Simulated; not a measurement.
## WS2 (Tungstenite): G0W0 against the exchange fraction of its start

Wanted: the sensitivity of G0W0 for WS2 (Tungstenite) to the exact-exchange fraction.

Main program and level: unnamed code; G0W0 on a series of starts, plane waves, PAW.

The database entry behind the starting cell differs from later determinations by our own check (an axis about 1.4 % long against later determinations), so it need not match the best structure at ambient conditions.

### Step 1. The structure

The structure is hexagonal, space group P6_3/mmc (No. 194). Conventional cell: a = 3.180 Å, b = 3.180 Å, c = 12.500 Å, α = 90.00°, β = 90.00°, γ = 120.00°. Nearest to W lie 6 S at 2.41 Å. Nearest to S lie 3 W at 2.41 Å. Farther neighbours and most contacts between anions are not listed.

The cell and positions come from the Crystallography Open Database and are kept as given unless a step says otherwise. Spin-orbit coupling is left out unless a step names it. The default PAW set here is soft_2. Its files were made with PBE.

### Step 2. Start PBE

G0W0 replaces the xc potential by the self-energy, built once from these orbitals. Only a window of levels is corrected, while the sums run over the empty bands that the input names.

This step: G0W0 on PBE, plane waves, PAW.

Contents of input.yaml:

```yaml
crystal:
  lattice:
    - [3.18, 0.0, 0.0]
    - [-1.59, 2.753960784, 0.0]
    - [0.0, 0.0, 12.5]
  atoms:
    - { symbol: W, position: [0.3333333333, 0.6666666667, 0.25] }
    - { symbol: W, position: [0.6666666667, 0.3333333333, 0.75] }
    - { symbol: S, position: [0.3333333333, 0.6666666667, 0.625] }
    - { symbol: S, position: [0.6666666667, 0.3333333333, 0.125] }
    - { symbol: S, position: [0.3333333333, 0.6666666667, 0.875] }
    - { symbol: S, position: [0.6666666667, 0.3333333333, 0.375] }
kpoints:
  mp_grid: { grid: [6, 6, 2] }
hamiltonian:
  xc: pbe
scf:
  occupations: { method: fixed }
gw:
  n_empty_bands: 456
  ecut_chi: 150.0
  qp_bands: [v2, c2]
  qp_kpoints: band_edges
  screening: { model: contour_deformation }
```

Run with:

```bash
> dft run input.yaml --threads 3 --pin off --max-ram 64512MiB --backend cuda --events-out ev --progress --plain --runs-dir out --devices 1 --max-vram 24GiB  # rebuilt from the run's record
```

Numbers of over 12 decimals in the logs are rounded to 6 here.

What it wrote:

```text
GPUs: using 1 of 1 available (devices: 1).
Engine: dft, x86_64-unknown-linux-gnu
Pseudopotentials: kind: paw
Pseudopotential: W, paw, valence charge 14, recommended cutoff 420 eV (normal), W.paw
Pseudopotential: S, paw, valence charge 6, recommended cutoff 420 eV (normal), S.paw
Functional definition: PBE
  parameter kappa = 0.804
  parameter beta = 0.066725
  exchange = pbe_x(kappa = kappa, mu = beta*pi^2/3)
  correlation = pbe_c(beta = beta)
device memory: the entry about to start is reckoned to put 1.1 GiB on a device that reports 68.6 GiB free (of which the cap on the GPU budget leaves the run 24.0 GiB)
GPU FFT provider: cuFFT
GPU libraries: cuBLAS 13.8.2, cuFFT 12.4.0, cuSOLVER 12.3.4
Crystal: 6 atoms, lattice volume = 109.470 Å³
Basis set: ecut = 420 eV, 2129 PW (Γ)
Bands: 32, of which v1, the nominal top of the filled ones, is band 26 counted from 1 (25 counted from 0)
Symmetry: 24 space group operations
Space group: P63/mmc (ITA 194), of the structure as read, at distance tolerance 4.8e-5 Å
k-points: 14 of 72
Non-local potential: W, projectors of the file, l = 0: 3, l = 1: 2, l = 2: 2, l = 3: 1
Non-local potential: S, projectors of the file, l = 0: 2, l = 1: 2, l = 2: 2
PAW form: soft (Blöchl's): semilocal exchange-correlation on the pseudo side does not see the compensation charge
PAW one-centre angular grid: W, 590 points (default); XC on 64 Gauss nodes
PAW one-centre angular grid: S, 110 points (default); XC on 64 Gauss nodes
Initial density: superposition of atomic densities (neutral atoms: chi_scale 0, normalization atom), corrected by the library's trained network
Initial wavefunctions: pseudopotential atomic-orbital guess
GPU buffer pool allocated for 51840 grid points (all kernels)
GPU transforms: local potential and band sums: pruned to the plane-wave sphere, on 24×24×90
Functional: x = pbe(κ = 0.804, μ = 0.219515), c = pbe(β = 0.066725)
SCF iter   1: F=—  HF=-24382.787099 eV  |F-HF|=—  |Δ(HF+E_count)|=         —  Δρ=5.12e-3  dr2=1.66e-2  ethr=1.77e-3  ⟨swp⟩=5.0  Hψ=1822  notcnv=0  defer=33
preconditioner: auto → Resta (q_TF=auto, 2.410 Å⁻¹)  ε∞=7.5  [insulator: Δε(μ)=1.041 eV  Ē_g=8.375 eV  n_scr=26 (ndim 8)  ℏωp=21.3 eV  f_vac=0.025  ε∞_Penn≈7.5]
SCF iter   2: F=—  HF=-24382.791492 eV  |F-HF|=—  |Δ(HF+E_count)|=   4.39e-3  Δρ=2.73e-3  dr2=2.14e-3  ethr=3.19e-5  ⟨swp⟩=2.1  Hψ=754  notcnv=0  defer=54
SCF iter   3: F=—  HF=-24382.795206 eV  |F-HF|=—  |Δ(HF+E_count)|=   3.71e-3  Δρ=1.19e-3  dr2=4.51e-4  ethr=4.11e-6  ⟨swp⟩=2.1  Hψ=674  notcnv=0  defer=54
SCF iter   4: F=—  HF=-24382.796136 eV  |F-HF|=—  |Δ(HF+E_count)|=   9.30e-4  Δρ=6.56e-5  dr2=5.11e-6  ethr=8.68e-7  ⟨swp⟩=2.0  Hψ=711  notcnv=0  defer=54
SCF iter   5: F=—  HF=-24382.796141 eV  |F-HF|=—  |Δ(HF+E_count)|=   4.87e-6  Δρ=1.33e-5  dr2=1.99e-7  ethr=9.83e-9  ⟨swp⟩=2.0  Hψ=748  notcnv=0  defer=8
SCF iter   6: F=-24382.796141 eV  HF=-24382.796141 eV  |F-HF|=1.17e-8  |Δ(HF+E_count)|=   6.12e-8  Δρ=4.36e-6  dr2=2.76e-8  ethr=1.92e-10  ⟨swp⟩=5.3  Hψ=1391  notcnv=0
SCF 1 converged in 6 iterations: F = -24382.796141 eV  dr2 = 2.76e-8
[...]
device memory: the entry about to start is reckoned to put 1.2 GiB (of the 1.3 GiB reckoned in all, the device holds 0.1 GiB already) on a device that reports 66.4 GiB free (of which the cap on the GPU budget leaves the run 23.9 GiB)
NSCF: frozen V_eff on 14 k-points, pencils in batches of 32, up to order 128
[...]
device memory: the entry about to start is reckoned to put 4.9 GiB on a device that reports 66.5 GiB free (of which the cap on the GPU budget leaves the run 24.0 GiB)
NSCF: frozen V_eff on 14 k-points
G₀W₀ screening: q 1/14
[... further progress lines ...]
SCF converged after 6 iterations
Free energy (F): -24382.796141 eV
Harris-Foulkes:  -24382.796141 eV  (|F-HF|=1.17e-8)
Internal energy: -24382.796141 eV  (E = F + TS)
E sigma→0 (E₀):  -24382.796141 eV
Fermi energy:    11.265030 eV
--- Per-component energies (eV) ---
  E_band       = -395.988630
  E_kinetic    = 1332.635153
  E_local      = -3640.499129  (includes V_loc(G=0)·N_el)
  E_nonlocal   = 114.712486
  E_hartree    = 1448.762133
  E_xc         = -924.384668
  E_vxc        = -830.176343  (∫ρ·V_xc dr)
  E_paw        = -19526.258880  (= ΣΔE_a)
  E_vpaw       = -270.187352  (= ΣTr[D̂ρ^β])
  E_aug_tail   = -0.000119  (compensation charges beyond the density's cutoff)
  E_ewald      = -3187.763116
  E_smearing   = -0.000000  (= −TS)
  E_closure    = 0.000000  (closes the sum)
  Σ components = -24382.796141   (vs F -24382.796141, Δ=0.00e0)
--- Band table (eV; the first three rows and the last of 14) ---
  k-point 0: bands = [... 22 lower, 8.9990, 9.6943, 10.1732, 11.2650, 13.5108, 13.5108, 13.5186, 13.5186, ... 2 higher]
  k-point 1: bands = [... 22 lower, 8.9778, 8.9778, 10.9613, 10.9613, 13.5077, 13.5077, 13.5077, 13.5077, ... 2 higher]
  k-point 2: bands = [... 22 lower, 8.9492, 9.7774, 10.0915, 10.4572, 12.8394, 13.2618, 13.3693, 13.4536, ... 2 higher]
  k-point 13: bands = [... 22 lower, 8.2312, 8.2312, 10.6075, 10.6075, 12.4366, 12.4366, 13.9183, 13.9183, ... 2 higher]
--- G₀W₀: contour deformation, 7 samples at zero and on the imaginary axis and 1 off it, 72 q-points, 456 empty bands' worth ---
  eigenvalues of the whole cell's RPA ε∞ on this k-mesh (on a slab, of 1 + 4πα/V) = 5.4080, 13.9876, 13.9876; static W/v taken at q = 0 is 0.072856
  bands read: the sum over 482 bands ends inside a degenerate multiplet in 1 slot, whose members it reads at an even weight; the widest, k=12: bands 482 to 483 (counted from 1) at 1/2 each
  gw.qp_kpoints: band_edges: 10 of 14 stored k-points solved, in 1 pass; an edge of the gap read off the rows below is read off those points alone
    valence top: of the k-points left out ik 6 came nearest to being solved in a further pass, in band 26 (counted from 1, as in the quasiparticle table): it holds the edge there only if its correction is more favourable than any solved in that band by at least 1.505 eV; those differ by 0.062 eV
    conduction bottom: of the k-points left out ik 4 came nearest to being solved in a further pass, in band 27 (counted from 1, as in the quasiparticle table): it holds the edge there only if its correction is more favourable than any solved in that band by at least 0.638 eV; those differ by 0.154 eV
    ik  band        ε_KS         Σx   Σc(E_QP)       V_xc       Z   E_QP_lin       E_QP  E_QP is
     0    25     10.1732   -18.1777     0.8930   -16.9538  0.7485     9.8404     9.8423  root
     0    26     11.2650   -19.4389     0.4102   -18.7641  0.7525    10.9998    11.0005  root
     0    27     13.5108   -13.7160    -4.3580   -18.3592  0.7548    13.7974    13.7960  root
     0    28     13.5108   -13.7160    -4.3580   -18.3592  0.7548    13.7974    13.7960  root
     1    25     10.9613   -19.1266     0.6560   -18.1682  0.7529    10.6579    10.6589  root
     1    26     10.9613   -19.1266     0.6560   -18.1682  0.7529    10.6579    10.6589  root
     1    27     13.5077   -13.6700    -4.3464   -18.2965  0.7546    13.7891    13.7877  root
     1    28     13.5077   -13.6700    -4.3464   -18.2965  0.7546    13.7891    13.7877  root
     2    25     10.0915   -18.8161     0.9987   -17.5025  0.7472     9.7749     9.7766  root
     2    26     10.4572   -19.1470     0.8170   -18.0356  0.7505    10.1615    10.1627  root
     2    27     12.8394   -13.1925    -4.0291   -17.3746  0.7565    12.9927    12.9924  root
     2    28     13.2618   -14.0692    -4.1047   -18.3794  0.7465    13.4680    13.4672  root
     3    25     10.3907   -19.1675     0.9240   -17.9335  0.7501    10.0793    10.0807  root
     3    26     10.3907   -19.1675     0.9240   -17.9335  0.7501    10.0793    10.0807  root
[...]
12    28     12.4363   -15.7041    -3.9138   -19.8261  0.7537    12.6452    12.6446  root
    13    25     10.6075   -18.8759     0.4586   -18.1348  0.7559    10.3241    10.3250  root
    13    26     10.6075   -18.8759     0.4586   -18.1348  0.7559    10.3241    10.3250  root
    13    27     12.4366   -15.7105    -3.9137   -19.8326  0.7537    12.6456    12.6450  root
    13    28     12.4366   -15.7105    -3.9137   -19.8326  0.7537    12.6456    12.6450  root
```

It took 19 s on 1 × NVIDIA H100 80GB HBM3 (shared by 3 runs) with 3 threads of AMD EPYC 7R13 (Zen 3), shared host; peak memory 1.8 GiB; 32 s of CPU time.

This step gave:

| Quantity | Value |
| --- | --- |
| bands summed | 482 |
| RPA ε∞ on this mesh (eigenvalues) | 5.408, 13.99, 13.99 |
| plane waves in the screening matrix | 463 |
| q-points in the mesh | 72 |
| G0W0 gap on the mesh | 1.443 eV |
| k of the valence top | 0, 0, 0 |
| k of the conduction bottom | 0.1667, 0.1667, 0 |
| starting gap on the mesh | 1.047 eV |
| Z at the valence top | 0.7525 |
| Z at the conduction bottom | 0.7638 |
| least direct G0W0 gap on the computed points | 2.217 eV |

The gap on the mesh goes from 1.05 eV to 1.44 eV, a correction of +0.40 eV. Between the two edge states, bare exchange in place of the xc potential would open the gap by 4.64 eV, and correlation takes back 4.24 eV.

### Step 3. Start PBE with 10 % screened exact exchange

The share of exact exchange in the start is moved, to follow start and result together. These starts are built on PBE, whatever the semilocal base run was.

This step: G0W0 on PBE, screened, (fraction 0.1, omega 0.2078 1/A), plane waves, PAW.

Edit input.yaml of step 2 so:

```diff
@@ -15,3 +15,6 @@
 hamiltonian:
-  xc: pbe
+  xc:
+    exchange: pbe
+    correlation: pbe
+    exx: { coeff: 0.1, omega: 0.2078 }
 scf:
```

What it wrote:

```text
GPUs: using 1 of 1 available (devices: 1).
[...]
davidson cushion auto → on  (no smearing: the cushion is to keep the highest requested band from converging to the state above it; pin scf.eigensolver.cushion to override)
[...]
GPU FFT provider: cuFFT
GPU libraries: cuBLAS 13.8.2, cuFFT 12.4.0, cuSOLVER 12.3.4
Crystal: 6 atoms, lattice volume = 109.470 Å³
Basis set: ecut = 420 eV, 2129 PW (Γ)
Bands: 32, of which v1, the nominal top of the filled ones, is band 26 counted from 1 (25 counted from 0)
Symmetry: 24 space group operations
[...]
k-points: 14 of 72
[...]
GPU buffer pool allocated for 51840 grid points (all kernels)
[...]
SCF iter   1: F=—  HF=-24382.778843 eV  |F-HF|=—  |Δ(HF+E_count)|=         —  Δρ=4.98e-3  dr2=8.35e-3  ethr=1.77e-3  ⟨swp⟩=6.4  Hψ=1970  notcnv=0
[...]
0    25     10.0068   -18.1900     0.8711   -17.0852  0.7599     9.7724     9.7732  root
     0    26     11.1384   -19.4479     0.4234   -18.8289  0.7635    10.9425    10.9428  root
     0    27     13.6532   -13.6489    -4.3235   -18.1695  0.7654    13.8508    13.8502  root
     0    28     13.6532   -13.6489    -4.3235   -18.1695  0.7654    13.8508    13.8502  root
     1    25     10.8159   -19.1314     0.6537   -18.2592  0.7638    10.5969    10.5974  root
     1    26     10.8159   -19.1314     0.6537   -18.2592  0.7638    10.5969    10.5974  root
     1    27     13.6490   -13.6067    -4.3087   -18.1074  0.7651    13.8416    13.8410  root
     1    28     13.6490   -13.6067    -4.3087   -18.1074  0.7651    13.8416    13.8410  root
[...]
13    25     10.4638   -18.8290     0.4347   -18.1893  0.7666    10.2584    10.2588  root
    13    26     10.4638   -18.8290     0.4347   -18.1893  0.7666    10.2584    10.2588  root
    13    27     12.4876   -15.6505    -3.8643   -19.6768  0.7642    12.6499    12.6496  root
    13    28     12.4876   -15.6505    -3.8643   -19.6768  0.7642    12.6499    12.6496  root
[key lines of the parts left out:]
Free energy (F): -24384.387826 eV
Fermi energy:    11.138443 eV
```

Run time: 57 s. Hardware: 1 × NVIDIA H100 80GB HBM3 (shared by 3 runs) with 3 threads; peak memory 2.2 GiB.

Numbers from this step:

```
bands summed                                 : 482
RPA ε∞ on this mesh (eigenvalues)            : 5.041, 12.69, 12.69
plane waves in the screening matrix          : 463
q-points in the mesh                         : 72
G0W0 gap on the mesh                         : 1.527 eV
k of the valence top                         : 0, 0, 0
k of the conduction bottom                   : 0.1667, 0.1667, 0
starting gap on the mesh                     : 1.252 eV
Z at the valence top                         : 0.7635
Z at the conduction bottom                   : 0.7740
least direct G0W0 gap on the computed points : 2.288 eV
```

Against the run with 6×6×2 mesh, 456 empty bands, screening to 150 eV on PBE, the gap moves by +0.08 eV, while the start moved by +0.20 eV.

### Step 4. Start PBE with 40 % screened exact exchange

This step: G0W0 on PBE, screened, (fraction 0.4, omega 0.2078 1/A), plane waves, PAW.

Edit input.yaml of step 3 so:

```diff
@@ -18,3 +18,3 @@
     correlation: pbe
-    exx: { coeff: 0.1, omega: 0.2078 }
+    exx: { coeff: 0.4, omega: 0.2078 }
 scf:
```

What it wrote:

```text
GPUs: using 1 of 1 available (devices: 1).
[...]
GPU FFT provider: cuFFT
GPU libraries: cuBLAS 13.8.2, cuFFT 12.4.0, cuSOLVER 12.3.4
Crystal: 6 atoms, lattice volume = 109.470 Å³
Basis set: ecut = 420 eV, 2129 PW (Γ)
Bands: 32, of which v1, the nominal top of the filled ones, is band 26 counted from 1 (25 counted from 0)
Symmetry: 24 space group operations
[...]
k-points: 14 of 72
[...]
1    27     14.1043   -13.4273    -4.1895   -17.5069  0.7916    13.9945    13.9943  root
     1    28     14.1043   -13.4273    -4.1895   -17.5069  0.7916    13.9945    13.9943  root
[...]
13    25     10.0381   -18.6714     0.3668   -18.3459  0.7943    10.0794    10.0795  root
    13    26     10.0381   -18.6714     0.3668   -18.3459  0.7943    10.0794    10.0795  root
    13    27     12.6417   -15.4933    -3.7149   -19.2268  0.7914    12.6603    12.6603  root
    13    28     12.6417   -15.4933    -3.7149   -19.2268  0.7914    12.6603    12.6603  root
[key lines of the parts left out:]
Free energy (F): -24389.465628 eV
Fermi energy:    10.721229 eV
```

Wall time 75 s (1 × NVIDIA H100 80GB HBM3 (shared by 3 runs) with 3 threads); peak memory 2.3 GiB.

This step gave:

* bands summed: 482
* RPA ε∞ on this mesh (eigenvalues): 4.257, 9.932, 9.932
* plane waves in the screening matrix: 463
* G0W0 gap on the mesh: 1.775 eV
* k of the valence top: 0, 0, 0
* k of the conduction bottom: 0.1667, 0.1667, 0
* starting gap on the mesh: 1.920 eV
* least direct G0W0 gap on the computed points: 2.479 eV

Against the run with 6×6×2 mesh, 456 empty bands, screening to 150 eV on PBE with 10 % screened exact exchange, the gap moves by +0.25 eV, while the start moved by +0.67 eV.

### Step 5. Start PBE with 60 % screened exact exchange

This step: G0W0 on PBE, screened, (fraction 0.6, omega 0.2078 1/A), plane waves, PAW.

Edit input.yaml of step 4 so:

```diff
@@ -18,3 +18,3 @@
     correlation: pbe
-    exx: { coeff: 0.4, omega: 0.2078 }
+    exx: { coeff: 0.6, omega: 0.2078 }
 scf:
```

What it wrote:

```text
GPUs: using 1 of 1 available (devices: 1).
[...]
GPU FFT provider: cuFFT
GPU libraries: cuBLAS 13.8.2, cuFFT 12.4.0, cuSOLVER 12.3.4
Crystal: 6 atoms, lattice volume = 109.470 Å³
Basis set: ecut = 420 eV, 2129 PW (Γ)
Bands: 32, of which v1, the nominal top of the filled ones, is band 26 counted from 1 (25 counted from 0)
Symmetry: 24 space group operations
[...]
k-points: 14 of 72
[...]
1    27     14.4303   -13.3330    -4.0966   -17.0927  0.8057    14.0945    14.0935  root
     1    28     14.4303   -13.3330    -4.0966   -17.0927  0.8057    14.0945    14.0935  root
[...]
13    25      9.7620   -18.5531     0.3239   -18.4413  0.8097     9.9739     9.9742  root
    13    26      9.7620   -18.5531     0.3239   -18.4413  0.8097     9.9739     9.9742  root
    13    27     12.7401   -15.4068    -3.6143   -18.9451  0.8065    12.6642    12.6641  root
    13    28     12.7401   -15.4068    -3.6143   -18.9451  0.8065    12.6642    12.6641  root
[key lines of the parts left out:]
Free energy (F): -24393.090586 eV
Fermi energy:    10.411748 eV
```

The job ended after 85 s (1 × NVIDIA H100 80GB HBM3 (shared by 3 runs) with 3 threads; peak memory 2.3 GiB).

Numbers from this step:

```yaml
bands_summed: 482
rpa_eps_infinity_on_this_mesh_eigenvalues: 3.898, 8.685, 8.685
plane_waves_in_the_screening_matrix: 463
g0w0_gap_on_the_mesh: 1.939 eV
k_of_the_valence_top: 0, 0, 0
k_of_the_conduction_bottom: 0.1667, 0.1667, 0
starting_gap_on_the_mesh: 2.328 eV
least_direct_g0w0_gap_on_the_computed_points: 2.589 eV
```

Against the run with 6×6×2 mesh, 456 empty bands, screening to 150 eV on PBE with 40 % screened exact exchange, the gap moves by +0.16 eV, while the start moved by +0.41 eV.

[end of part 1 of 2]

[Paths, hosts, dates, memory and timing lines, banners, echoed tables and standing remarks are left out of the program output.]

[Logs are printed without paths, hosts, clocks, repeated set-up lines and the standing remarks that a program may print on its own settings, such as how far it seeks lower states.]

[Runs of the session that timed out or met a known fault of the program may be left out.]

[Cells called generated may have been cut or substituted from an entry of the Crystallography Open Database or the Materials Project.]

[Hosts, paths, dates, database ids (printed as entryN), source tags and the programs' standing remarks are cut or masked in the printed files.]
